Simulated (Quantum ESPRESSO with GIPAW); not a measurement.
# BaAl2Si2O8: from the crystal structure to its NMR spectrum, part 2 of 2

Aim: the magnetic shielding of every site in BaAl2Si2O8.

Quantum ESPRESSO with GIPAW; PBEsol.

So far. Step 2 (Self-consistent run): It converged in 39 cycles to an estimated accuracy of 8e-12 Ry, on 10 irreducible k-points.

## 3. Shieldings (continued)

Level of this step: DFT, PBEsol, plane-wave PAW (pslibrary 1.0.0 recipes), scalar-relativistic, GIPAW shieldings (Quantum ESPRESSO with GIPAW).

The f-sum rule is met to 0.0041 of 72.1 (0.006 %). Converged shieldings require that this miss be small, but a small miss does not prove them. gipaw.x warns that with these symmetry operations the susceptibility and the shape term are unreliable; the other terms are not touched. This build smooths some augmentation functions of the files as it reads them, which, it says, moves results; by how much was not measured here.

From the symmetric part of each tensor, with principal values σ11 ≤ σ22 ≤ σ33: σ_iso is their mean, the span is σ33 − σ11 and the skew 3(σ_iso − σ22)/span. (gipaw.x prints an anisotropy in another convention.)

```tsv
site	atom no.	atoms in cell	σ_iso (ppm)	span (ppm)	skew
Ba	1	1	5301	87	1.00
Si	2	2	405.5	20.7	1.00
Al	4	2	491.0	12.9	1.00
O(1)	6	6	175.8	35.8	0.16
O(2)	12	2	201.9	61.1	1.00
```

The macroscopic shape term is switched off. For a spherical sample the valence susceptibility of this run would add about 8 ppm to every site, a rough estimate, since the susceptibility converges slowly and lacks part of the PAW terms, above all in hexagonal and trigonal cells. Differences within the crystal don't depend on it, but shieldings of different compounds can't be compared to better than a few ppm without it.

An axis of order three or more runs through Ba, Si, Al and O(2), so two principal values coincide and the skew is ±1. In this run the largest span among the lighter atoms is that of O(2) (site symmetry 3), with principal values 181.5, 181.5 and 242.6 ppm.

27Al, 17O and 137Ba also have a quadrupolar coupling here. It is not given: on PAW files the efg job of this gipaw.x leaves out the augmentation charge of neighbouring atoms and can miss by tens of per cent.

## 4. NMR parameters by site

A shielding is counted from the bare nucleus and a shift from a reference compound, with the opposite sign. A fitted line does better than one reference, as its slope takes up part of the functional's error.

Reference lines, from the same functional and files: 29Si: δ = (321.8 − σ) / 0.962, zero at TMS, fitted to 5 measured values, from Li2Si2O5, LiAlSi2O6 and SiO2, with a scatter of 0.81 ppm r.m.s., on σ without the shape term. Kinds of site that fitted badly were split off after the misses were seen, so the scatter is that of the points kept.

Covalently bonded atoms count as neighbours within 1.18 times the sum of their radii. Otherwise a cation's neighbours lie within 1.2 times its shortest bond (1.3 for large cations, each anion's radius taken off where they differ), and an anion's are the cations that count it.

```tsv
site	atom no.	atoms in cell	surroundings	bonds (Å)	δ_iso (ppm)
Ba	1	1	BaO12	2.85 to 3.47	-
Si	2	2	SiO4, Q4(4Al)	1.60 to 1.65	-87.0
Al	4	2	AlO4	1.72 to 1.78	-
O(1)	6	6	bridging Al-O-Si, 128°; 4 neighbours	1.65 to 3.47	-
O(2)	12	2	bridging Al-O-Si, 180°	1.60 to 1.72	-
```

The 2 O sites spread over 26.0 ppm in shielding, from O(1) (least shielded) to O(2).

Simulated spectrum, 29Si MAS at 60 kHz, 11.7 T (99.0 MHz), lines broadened by 0.8 ppm; rigid lattice, with dipolar and J couplings left out: a single narrow line at -87.0 ppm.

## 5. Cost against result

Each row names what was changed: another mesh tests the sampling of the zone; another cutoff tests the basis.

Changes of σ_iso (ppm) against the run above (PBEsol, cutoffs 55 and 330 Ry, mesh 4×4×3, 62 min). Times are CPU times of pw.x and gipaw.x together, on 4 MPI ranks of Arm Neoverse V1, shared host; on a shared host they are rough.

```tsv
run	CPU time	f-sum miss	Ba	Si	Al	O(1)	O(2)
mesh 5×5×3	83 min	0.0029	+0.4	+0.0	+0.0	+0.1	+0.1
cutoffs 70 and 420 Ry	2 h	0.0028	+0.2	-0.0	-0.0	+0.1	+0.1
```

The largest move is +0.4 ppm, on Ba, from mesh 5×5×3.

## 6. Summary of results

| Property | Result |
| --- | --- |
| 29Si shift | -87.0 ppm |
| 27Al shielding without shape term | 491.0 ppm |
| 17O shielding without shape term | 175.8, 201.9 ppm |
| 137Ba shielding without shape term | 5301 ppm |

What this shows: 29Si has one site (SiO4, Q4(4Al)), with isotropic shift -87.0 ppm. Going to mesh 5×5×3 changes no isotropic shielding by more than 0.44 ppm, so the main run is converged in that respect. Going to cutoffs 70 and 420 Ry changes no isotropic shielding by more than 0.24 ppm, so the main run is converged in that respect. Spin-orbit coupling is missing, which matters for Ba. The scalar-relativistic files are used with non-relativistic response operators, which weighs most on the heavy atoms' own shieldings. This build of gipaw.x prints that it is not audited and that its numbers are no references by themselves. It also reports spline_ps as false although the input sets it; why was not traced. pw.x warned of eigenvalues not converged in some cycles of 2 ground-state runs, which then met the threshold.

[Banner, clock, file and message-heading lines were taken out of the pw.x and gipaw.x logs.]

[Logs are printed without paths, hosts, clocks, repeated set-up lines and the standing remarks that a program may print on its own settings, such as how far it seeks lower states.]

[Hosts, paths, dates, database ids (printed as entryN), source tags and the programs' standing remarks are cut or masked in the printed files.]

[Where no reference line passes its bar on scatter, no shift is given, so a measured shift of this compound may stand uncompared.]

[This study's Quantum ESPRESSO runs used a patched development version (8.0dev).]
